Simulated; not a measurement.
## WSeS (model structure) sheet: optical absorption

A sheet has no bulk dielectric constant, so the results for WSeS (model structure) are given per area. The structure is a model built here, which may or may not match a known phase.

Calculated with an electronic-structure code; DFT, PBE, plane-wave PAW, default files, scalar-relativistic, independent-particle optical response without local fields.

## (1) The starting structure

The cell holds 3 atoms: 1 W, 1 Se and 1 S. Cell: a = 3.295 Å, b = 3.295 Å, c = 30.277 Å, α = 90.0°, β = 90.0°, γ = 120.0°. The S of the upper face replaced by Se in a single layer of WS2. Vacuum lies along c. The height across the vacuum is the one that the program set for its solve, not the one typed.

Structure file:

```cif
data_structure
_symmetry_space_group_name_H-M 'P 1'
_symmetry_Int_Tables_number 1
_cell_length_a 3.2954
_cell_length_b 3.2954
_cell_length_c 30.2768
_cell_angle_alpha 90.000
_cell_angle_beta 90.000
_cell_angle_gamma 120.000
_cell_volume 284.75
loop_
_atom_site_label
_atom_site_type_symbol
_atom_site_fract_x
_atom_site_fract_y
_atom_site_fract_z
_atom_site_occupancy
W1 W 0.00000 0.00000 0.31584 1
Se2 Se 0.33333 0.66667 0.36932 1
S3 S 0.33333 0.66667 0.26236 1
```

## (2) Relaxation

Spectra hang on bond lengths, so the cell is first brought to its minimum.

This step: DFT, PBE, plane-wave PAW, default files, scalar-relativistic, relaxation.

input.yaml

```yaml
crystal:
  lattice:
    - [3.29540323, 0.0, 0.0]
    - [-1.64770161, 2.85390291, 0.0]
    - [0.0, 0.0, 19.125]
  atoms:
    - { symbol: W, position: [0.0, 0.0, 0.5] }
    - { symbol: Se, position: [0.33333333, 0.66666667, 0.58466425] }
    - { symbol: S, position: [0.33333333, 0.66666667, 0.41533575] }
  periodic: [true, true, false]
kpoints:
  mp_grid: { grid: [8, 8, 1] }
scf:
  occupations: { method: fermi_dirac, width: 0.05 }
hamiltonian:
  xc: pbe
  pseudopotentials: { kind: paw }
output:
  forces: true
  stress: true
relax:
  f_tol: 0.02
  max_steps: 50
  cell: {}
```

On the command line:

```bash
$ dft run input.yaml --threads 4 --pin off --max-ram 8192MiB --backend cpu --events-out ev --progress --plain --runs-dir out
```

Numbers of over 12 decimals in the logs are rounded to 6 here.

The log of the run:

```text
Warning: crystal.periodic: the lattice vector that does not repeat stood 0.000° off the slab's normal, 19.125 Å along it as the deck builds it. The run solves the slab on a vector along the normal, 30.277 Å long, with every atom where it was (on the deck's vector they left 15.89 Å outside them, and the widest stretch free of ions among them is 1.62 Å). A fractional position that the run reports is one of the run's ce [...]
crystal.periodic: the lattice vector that does not repeat stood 0.000° off the slab's normal, 19.125 Å along it as the deck builds it. The run solves the slab on a vector along the normal, 30.277 Å long, with every atom where it was (on the deck's vector they left 15.89 Å outside them, and the widest stretch free of ions among them is 1.62 Å). A fractional position that the run reports is one of the run's cell, which [...]
Engine: dft, aarch64-unknown-linux-gnu
Pseudopotentials: kind: paw
Pseudopotential: W, paw, valence charge 14, recommended cutoff 420 eV (normal), W.paw
Pseudopotential: Se, paw, valence charge 16, recommended cutoff 420 eV (normal), Se.paw
Pseudopotential: S, paw, valence charge 6, recommended cutoff 420 eV (normal), S.paw
Functional definition: PBE
  parameter kappa = 0.804
  parameter beta = 0.066725
  exchange = pbe_x(kappa = kappa, mu = beta*pi^2/3)
  correlation = pbe_c(beta = beta)
Crystal: 3 atoms, lattice volume = 284.746 Å³
Basis set: ecut = 420 eV, 5693 PW (Γ), exchange–correlation on 48×48×432 points (8 copies of the dense FFT grid, shifted against one another)
Bands: 22, of which v1, the nominal top of the filled ones, is band 18 counted from 1 (17 counted from 0)
Symmetry: 6 space group operations
Space group: P3m1 (ITA 156), of the structure as read, at distance tolerance 6.6e-5 Å
k-points: 10 of 64 (time reversal used)
Non-local potential: W, projectors of the file, l = 0: 3, l = 1: 2, l = 2: 2, l = 3: 1
Non-local potential: Se, projectors of the file, l = 0: 2, l = 1: 2, l = 2: 3, l = 3: 1
Non-local potential: S, projectors of the file, l = 0: 2, l = 1: 2, l = 2: 2
PAW form: soft (Blöchl's): semilocal exchange-correlation on the pseudo side does not see the compensation charge
PAW one-centre angular grid: W, 590 points (default); XC on 64 Gauss nodes
PAW one-centre angular grid: Se, 590 points (default); XC on 64 Gauss nodes
PAW one-centre angular grid: S, 110 points (default); XC on 64 Gauss nodes
Initial density: superposition of atomic densities (neutral atoms: chi_scale 0, normalization atom), corrected by the library's trained network
Initial wavefunctions: pseudopotential atomic-orbital guess
Functional: x = pbe(κ = 0.804, μ = 0.219515), c = pbe(β = 0.066725)
SCF iter   1: F=—  HF=-16757.893797 eV  |F-HF|=—  |Δ(HF+E_count)|=         —  Δρ=2.69e-3  dr2=1.28e-1  ethr=1.77e-3  ⟨swp⟩=13.5  Hψ=1673  notcnv=0
preconditioner: auto → Resta (q_TF=auto, 1.933 Å⁻¹)  ε∞=2.3  [insulator: Δε(μ)=1.826 eV  Ē_g=8.265 eV  σ=0.050 eV  W_gap=1.00  n_scr=18 (ndim 8)  ℏωp=9.3 eV  f_vac=0.768  D(μ)=0.00/eV (n_scr^D=0)  ε∞_Penn≈2.3  vacuum switching on, ρ_ref=5.0e-3 e/Å³]
SCF iter   2: F=—  HF=-16757.917467 eV  |F-HF|=—  |Δ(HF+E_count)|=   2.37e-2  Δρ=3.30e-3  dr2=2.99e-1  ethr=3.56e-4  ⟨swp⟩=4.2  Hψ=515  notcnv=0  recentre
SCF iter   3: F=—  HF=-16757.888464 eV  |F-HF|=—  |Δ(HF+E_count)|=   2.90e-2  Δρ=1.33e-3  dr2=4.00e-3  ethr=3.56e-4  ⟨swp⟩=3.1  Hψ=348  notcnv=0
SCF iter   4: F=—  HF=-16757.892535 eV  |F-HF|=—  |Δ(HF+E_count)|=   4.07e-3  Δρ=5.20e-4  dr2=2.10e-3  ethr=1.11e-5  ⟨swp⟩=3.3  Hψ=500  notcnv=0
SCF iter   5: F=—  HF=-16757.892296 eV  |F-HF|=—  |Δ(HF+E_count)|=   2.40e-4  Δρ=1.79e-4  dr2=3.66e-4  ethr=5.82e-6  ⟨swp⟩=2.9  Hψ=322  notcnv=0
SCF iter   6: F=—  HF=-16757.892247 eV  |F-HF|=—  |Δ(HF+E_count)|=   4.84e-5  Δρ=9.43e-5  dr2=3.05e-5  ethr=1.02e-6  ⟨swp⟩=3.2  Hψ=370  notcnv=0
SCF iter   7: F=—  HF=-16757.892198 eV  |F-HF|=—  |Δ(HF+E_count)|=   4.94e-5  Δρ=1.67e-5  dr2=3.37e-6  ethr=8.48e-8  ⟨swp⟩=3.6  Hψ=525  notcnv=0
SCF iter   8: F=-16757.892198 eV  HF=-16757.892198 eV  |F-HF|=1.74e-8  |Δ(HF+E_count)|=   1.47e-7  Δρ=3.67e-6  dr2=8.60e-8  ethr=2.78e-10  ⟨swp⟩=7.4  Hψ=1400  notcnv=0
SCF 1 converged in 8 iterations: F = -16757.892198 eV  dr2 = 8.60e-8
  greatest PAW one-centre occupation: 1.000 electrons in one spin orbital (limit 2), on the Se atom at site 1 (counted from 0), in its partial waves of l = 2
relax step   1: F+E_penalty+E_count = -16757.89219756 eV  Δ(F+E_penalty+E_count) = +0.000e0 eV  max|allowed force component| = 2.490e0 eV/Å  Δτ_max = 0.0000 Å  P = -1.885 N/m  Ω = 284.746 Å³  fix = [c, alpha, beta]  reactions: c -0.000 N/m  (8 SCF iters, dr2 threshold 1.00e-7 eV, accepted)
Crystal: 3 atoms, lattice volume = 275.508 Å³
Basis set: ecut = 420 eV, 5477 PW (Γ), exchange–correlation on 48×48×432 points (8 copies of the dense FFT grid, shifted against one another)
Initial density: handed on by an earlier stage of this run
Initial wavefunctions: those handed on with the density
iter 1 solved again at ethr=1.87e-4 eV; its pass at ethr=3.10e-3 eV (dr2=6.72e-2 eV) is discarded
SCF iter   1: F=—  HF=-16757.976525 eV  |F-HF|=—  |Δ(HF+E_count)|=         —  Δρ=3.35e-3  dr2=6.97e-2  ethr=1.87e-4  ⟨swp⟩=2.7  Hψ=1982  notcnv=0
preconditioner: auto → Resta (q_TF=auto, 1.944 Å⁻¹)  ε∞=2.3  [insulator: Δε(μ)=1.791 eV  Ē_g=8.419 eV  σ=0.050 eV  W_gap=1.00  n_scr=18 (ndim 8)  ℏωp=9.5 eV  f_vac=0.766  D(μ)=0.00/eV (n_scr^D=0)  ε∞_Penn≈2.3  vacuum switching on, ρ_ref=5.1e-3 e/Å³]
SCF iter   2: F=—  HF=-16757.982206 eV  |F-HF|=—  |Δ(HF+E_count)|=   5.68e-3  Δρ=2.72e-3  dr2=1.69e-1  ethr=1.87e-4  ⟨swp⟩=3.7  Hψ=412  notcnv=0  recentre
SCF iter   3: F=—  HF=-16757.969266 eV  |F-HF|=—  |Δ(HF+E_count)|=   1.29e-2  Δρ=1.94e-3  dr2=1.58e-2  ethr=1.87e-4  ⟨swp⟩=3.2  Hψ=376  notcnv=0
SCF iter   4: F=—  HF=-16757.967809 eV  |F-HF|=—  |Δ(HF+E_count)|=   1.46e-3  Δρ=4.39e-4  dr2=9.54e-4  ethr=4.38e-5  ⟨swp⟩=2.3  Hψ=363  notcnv=0
SCF iter   5: F=—  HF=-16757.967874 eV  |F-HF|=—  |Δ(HF+E_count)|=   6.49e-5  Δρ=2.02e-4  dr2=1.54e-4  ethr=2.65e-6  ⟨swp⟩=3.0  Hψ=408  notcnv=0
SCF iter   6: F=—  HF=-16757.967881 eV  |F-HF|=—  |Δ(HF+E_count)|=   7.12e-6  Δρ=7.36e-5  dr2=5.71e-5  ethr=4.27e-7  ⟨swp⟩=3.2  Hψ=387  notcnv=0
SCF iter   7: F=—  HF=-16757.967878 eV  |F-HF|=—  |Δ(HF+E_count)|=   3.35e-6  Δρ=2.10e-5  dr2=1.19e-6  ethr=1.59e-7  ⟨swp⟩=2.5  Hψ=301  notcnv=0
SCF iter   8: F=-16757.967879 eV  HF=-16757.967878 eV  |F-HF|=9.90e-8  |Δ(HF+E_count)|=   5.68e-7  Δρ=7.19e-6  dr2=1.02e-7  ethr=8.33e-10  ⟨swp⟩=8.8  Hψ=1182  notcnv=0
SCF 2 converged in 8 iterations: F = -16757.967879 eV  dr2 = 1.02e-7
relax step   2: F+E_penalty+E_count = -16757.96787855 eV  Δ(F+E_penalty+E_count) = -7.568e-2 eV  max|allowed force component| = 1.649e0 eV/Å  Δτ_max = 0.0975 Å  P = +0.427 N/m  Ω = 275.508 Å³  energy of the carried Pulay correction = +3.131e-4 eV  fix = [c, alpha, beta]  reactions: c +0.000 N/m  (8 SCF iters, dr2 threshold 3.00e-7 eV, accepted)
Crystal: 3 atoms, lattice volume = 277.999 Å³
Basis set: ecut = 420 eV, 5537 PW (Γ), exchange–correlation on 48×48×432 points (8 copies of the dense FFT grid, shifted against one another)
iter 1 solved again at ethr=2.59e-5 eV; its pass at ethr=3.10e-3 eV (dr2=9.33e-3 eV) is discarded
SCF iter   1: F=—  HF=-16758.018973 eV  |F-HF|=—  |Δ(HF+E_count)|=         —  Δρ=1.34e-3  dr2=8.61e-3  ethr=2.59e-5  ⟨swp⟩=3.3  Hψ=1866  notcnv=0
preconditioner: auto → Resta (q_TF=auto, 1.941 Å⁻¹)  ε∞=2.3  [insulator: Δε(μ)=1.987 eV  Ē_g=8.400 eV  σ=0.050 eV  W_gap=1.00  n_scr=18 (ndim 8)  ℏωp=9.4 eV  f_vac=0.768  D(μ)=0.00/eV (n_scr^D=0)  ε∞_Penn≈2.3  vacuum switching on, ρ_ref=5.1e-3 e/Å³]
SCF iter   2: F=—  HF=-16758.019347 eV  |F-HF|=—  |Δ(HF+E_count)|=   3.75e-4  Δρ=8.82e-4  dr2=1.75e-2  ethr=2.39e-5  ⟨swp⟩=2.7  Hψ=354  notcnv=0
SCF iter   3: F=—  HF=-16758.017916 eV  |F-HF|=—  |Δ(HF+E_count)|=   1.43e-3  Δρ=5.59e-4  dr2=1.11e-3  ethr=2.39e-5  ⟨swp⟩=2.7  Hψ=332  notcnv=0
SCF iter   4: F=—  HF=-16758.017857 eV  |F-HF|=—  |Δ(HF+E_count)|=   5.89e-5  Δρ=1.59e-4  dr2=6.97e-5  ethr=3.09e-6  ⟨swp⟩=3.2  Hψ=361  notcnv=0
SCF iter   5: F=—  HF=-16758.017848 eV  |F-HF|=—  |Δ(HF+E_count)|=   9.87e-6  Δρ=3.01e-5  dr2=3.28e-6  ethr=1.94e-7  ⟨swp⟩=2.9  Hψ=392  notcnv=0
SCF iter   6: F=—  HF=-16758.017848 eV  |F-HF|=—  |Δ(HF+E_count)|=   9.57e-7  Δρ=1.59e-5  dr2=1.72e-6  ethr=9.11e-9  ⟨swp⟩=3.3  Hψ=462  notcnv=0
SCF iter   7: F=—  HF=-16758.017848 eV  |F-HF|=—  |Δ(HF+E_count)|=   1.01e-7  Δρ=7.34e-6  dr2=3.16e-7  ethr=4.77e-9  ⟨swp⟩=2.9  Hψ=343  notcnv=0
SCF iter   8: F=-16758.017848 eV  HF=-16758.017848 eV  |F-HF|=1.04e-8  |Δ(HF+E_count)|=   1.76e-8  Δρ=2.17e-6  dr2=2.31e-8  ethr=8.33e-10  ⟨swp⟩=6.9  Hψ=921  notcnv=0
SCF 3 converged in 8 iterations: F = -16758.017848 eV  dr2 = 2.31e-8
relax step   3: F+E_penalty+E_count = -16758.01784840 eV  Δ(F+E_penalty+E_count) = -4.997e-2 eV  max|allowed force component| = 8.796e-2 eV/Å  Δτ_max = 0.0387 Å  P = -0.349 N/m  Ω = 277.999 Å³  energy of the carried Pulay correction = +2.277e-4 eV  fix = [c, alpha, beta]  reactions: c -0.000 N/m  (8 SCF iters, dr2 threshold 3.00e-7 eV, accepted)
[...]
relax step   4: F+E_penalty+E_count = -16758.01828579 eV  Δ(F+E_penalty+E_count) = -4.374e-4 eV  max|allowed force component| = 4.517e-2 eV/Å  Δτ_max = 0.0063 Å  P = +0.074 N/m  Ω = 277.467 Å³  energy of the carried Pulay correction = +2.458e-4 eV  fix = [c, alpha, beta]  reactions: c +0.000 N/m  (7 SCF iters, dr2 threshold 3.00e-7 eV, accepted)
[...]
relax step   5: F+E_penalty+E_count = -16758.01839920 eV  Δ(F+E_penalty+E_count) = -1.134e-4 eV  max|allowed force component| = 4.740e-3 eV/Å  Δτ_max = 0.0031 Å  P = +0.028 N/m  Ω = 277.280 Å³  energy of the carried Pulay correction = +2.522e-4 eV  fix = [c, alpha, beta]  reactions: c +0.000 N/m  (6 SCF iters, dr2 threshold 1.28e-7 eV, accepted)
Initial wavefunctions: pseudopotential atomic-orbital guess (no wavefunctions were taken with the density)
iter 1 solved again at ethr=1.28e-7 eV; its pass at ethr=3.10e-3 eV (dr2=4.61e-5 eV) is discarded
SCF iter   1: F=—  HF=-16758.018150 eV  |F-HF|=—  |Δ(HF+E_count)|=         —  Δρ=1.93e-5  dr2=1.62e-7  ethr=1.28e-7  ⟨swp⟩=6.5  Hψ=2775  notcnv=0
preconditioner: auto → Resta (q_TF=auto, 1.941 Å⁻¹)  ε∞=2.3  [insulator: Δε(μ)=1.992 eV  Ē_g=8.431 eV  σ=0.050 eV  W_gap=1.00  n_scr=18 (ndim 8)  ℏωp=9.5 eV  f_vac=0.767  D(μ)=0.00/eV (n_scr^D=0)  ε∞_Penn≈2.3  vacuum switching on, ρ_ref=5.2e-3 e/Å³]
SCF iter   2: F=—  HF=-16758.018144 eV  |F-HF|=—  |Δ(HF+E_count)|=   6.03e-6  Δρ=9.93e-6  dr2=4.20e-8  ethr=4.49e-10  ⟨swp⟩=5.2  Hψ=681  notcnv=0
SCF iter   3: F=—  HF=-16758.018144 eV  |F-HF|=—  |Δ(HF+E_count)|=   3.22e-8  Δρ=1.97e-6  dr2=3.06e-8  ethr=1.17e-10  ⟨swp⟩=2.7  Hψ=434  notcnv=0
SCF iter   4: F=—  HF=-16758.018144 eV  |F-HF|=—  |Δ(HF+E_count)|=   2.76e-9  Δρ=8.56e-7  dr2=4.17e-9  ethr=8.49e-11  ⟨swp⟩=3.2  Hψ=364  notcnv=0
SCF iter   5: F=—  HF=-16758.018144 eV  |F-HF|=—  |Δ(HF+E_count)|=  3.20e-10  Δρ=3.80e-7  dr2=1.17e-9  ethr=1.16e-11  ⟨swp⟩=3.2  Hψ=343  notcnv=0
SCF iter   6: F=—  HF=-16758.018144 eV  |F-HF|=—  |Δ(HF+E_count)|=  1.38e-10  Δρ=1.81e-7  dr2=4.21e-11  ethr=3.26e-12  ⟨swp⟩=2.8  Hψ=304  notcnv=0
SCF iter   7: F=-16758.018144 eV  HF=-16758.018144 eV  |F-HF|=1.53e-10  |Δ(HF+E_count)|=  4.58e-10  Δρ=4.45e-8  dr2=4.37e-12  ethr=1.00e-12  ⟨swp⟩=11.3  Hψ=1485  notcnv=0
SCF 6 converged in 7 iterations: F = -16758.018144 eV  dr2 = 4.37e-12
relax step   6: F+E_penalty+E_count = -16758.01814405 eV  Δ(F+E_penalty+E_count) = +2.552e-4 eV  max|allowed force component| = 4.629e-3 eV/Å  Δτ_max = 0.0000 Å  P = +0.028 N/m  Ω = 277.280 Å³  fix = [c, alpha, beta]  reactions: c +0.000 N/m  stress off target by 2.84e-2 N/m on what of the cell is left free  SCF on the basis re-selected at this cell (its energy is not comparable with the rows above)  (7 SCF iters)
basis re-selected at this cell: Δ(F+E_penalty+E_count) = +2.552e-4 eV, ΔP = +0.000 N/m vs the last step (what re-selecting the basis moved, of the pressure what is left beyond the Pulay correction that the steps carried, after the strain that the cell walked since its last selection, with what the two solves' SCF thresholds leave and, on support functions, any second-order correction that the steps lacked; it is no m [...]
SCF converged after 7 iterations
Free energy (F): -16758.018144 eV
Harris-Foulkes:  -16758.018144 eV  (|F-HF|=1.53e-10)
Internal energy: -16758.018144 eV  (E = F + TS)
E sigma→0 (E₀):  -16758.018144 eV
Fermi energy:    -4.541008 eV
--- Per-component energies (eV) ---
  E_band       = -1142.291009
  E_kinetic    = 676.324455
  E_local      = -81056.896732  (includes V_loc(G=0)·N_el)
  E_nonlocal   = -566.418841
  E_hartree    = 40070.531769
  E_xc         = -468.651108
  E_vxc        = -424.954451  (∫ρ·V_xc dr)
  E_paw        = -11074.239667  (= ΣΔE_a)
  E_vpaw       = 88.591979  (= ΣTr[D̂ρ^β])
  E_aug_tail   = -0.000670  (compensation charges beyond the density's cutoff)
  E_ewald      = 35661.332650
  E_smearing   = -0.000000  (= −TS)
  E_closure    = -0.000000  (closes the sum)
  Σ components = -16758.018144   (vs F -16758.018144, Δ=0.00e0)
--- Forces (eV/Å), atoms counted from 1 ---
  atom   1  W      0.00000000     0.00000000    -0.00347450
  atom   2  Se    -0.00000000    -0.00000000    -0.00115500
  atom   3  S      0.00000000     0.00000000     0.00462930
  max |Σ_I F_I| component: 2.03e-7 eV/Å
--- 2D stress c σ (N/m, compression-positive) ---
        0.028358      -0.000000       0.000000
       -0.000000       0.028358      -0.000000
        0.000000      -0.000000       0.000000
  P = ½ c Tr σ = 0.0284 N/m
--- Relaxed structure (5 steps of the walk, 5 accepted, 1 SCFs on fresh bases) ---
  F+E_penalty+E_count = -16758.01814405 eV   max|allowed force component| = 4.629e-3 eV/Å   (the final SCF, on the basis selected at the relaxed cell)
  cell:  # Å, volume = 277.2804 Å³
    - [3.251915, -2.848655706731938e-9, 0]
    - [-1.625957, 2.816241, 0]
    - [0, 0, 30.276815125]
  atoms:
    - { symbol: W, position: [-7.553371958908031e-17, -2.5431048731497536e-17, 0.313901] }
    - { symbol: Se, position: [0.333333, 0.666667, 0.370481] }
    - { symbol: S, position: [0.333333, 0.666667, 0.263124] }
```

The job ended after 9.1 s (4 threads of Arm Neoverse V2, shared host; peak memory 0.55 GiB).

With the open boundary the program solves in a cell lengthened to 30.3 Å along the normal; volumes below are of that cell.

Step by step:

| step | energy less that of the first step (eV) | largest force component (eV/Å) | volume (Å³) |
| --- | --- | --- | --- |
| 1 | 0.0000 | 2.4901 | 284.75 |
| 2 | -0.0757 | 1.6489 | 275.51 |
| 3 | -0.1256 | 0.0880 | 278.00 |
| 4 | -0.1261 | 0.0452 | 277.47 |
| 5 | -0.1262 | 0.0047 | 277.28 |
| 6* | -0.1259 | 0.0046 | 277.28 |

Relaxation steps marked * repeat the geometry before them on a plane-wave basis chosen anew for their cell, so energy and pressure can jump there.

Forces are held to the 6 operations that the run works with; a distortion that breaks them can't arise in this run.

| cell as run | before | after | change |
| --- | --- | --- | --- |
| a (Å) | 3.295 | 3.252 | -1.3 % |
| b (Å) | 3.295 | 3.252 | -1.3 % |

The atoms that moved most (Å, along periodic axes as changes of fractional coordinates times the final cell, across vacuum about the mean position):

| atom | dx | dy | dz | length |
| --- | --- | --- | --- | --- |
| W1 | 0.000 | 0.000 | -0.059 | 0.059 |
| Se2 | 0.000 | 0.000 | 0.035 | 0.035 |
| S3 | 0.000 | 0.000 | 0.023 | 0.023 |

Final coordinates:

```
W Se S
1.0
     3.25191    0.00000    0.00000
    -1.62596    2.81624    0.00000
     0.00000    0.00000   30.27682
W Se S
1 1 1
Direct
  0.00000 0.00000 0.31390
  0.33333 0.66667 0.37048
  0.33333 0.66667 0.26312
```

The relaxation ends with a largest force component of 0.0046 eV/Å.

(Continued in part 2 of 2.)

[Logs are printed without paths, hosts, clocks, repeated set-up lines and the standing remarks that a program may print on its own settings, such as how far it seeks lower states.]

[Hosts, paths, dates, database ids (printed as entryN), source tags and the programs' standing remarks are cut or masked in the printed files.]
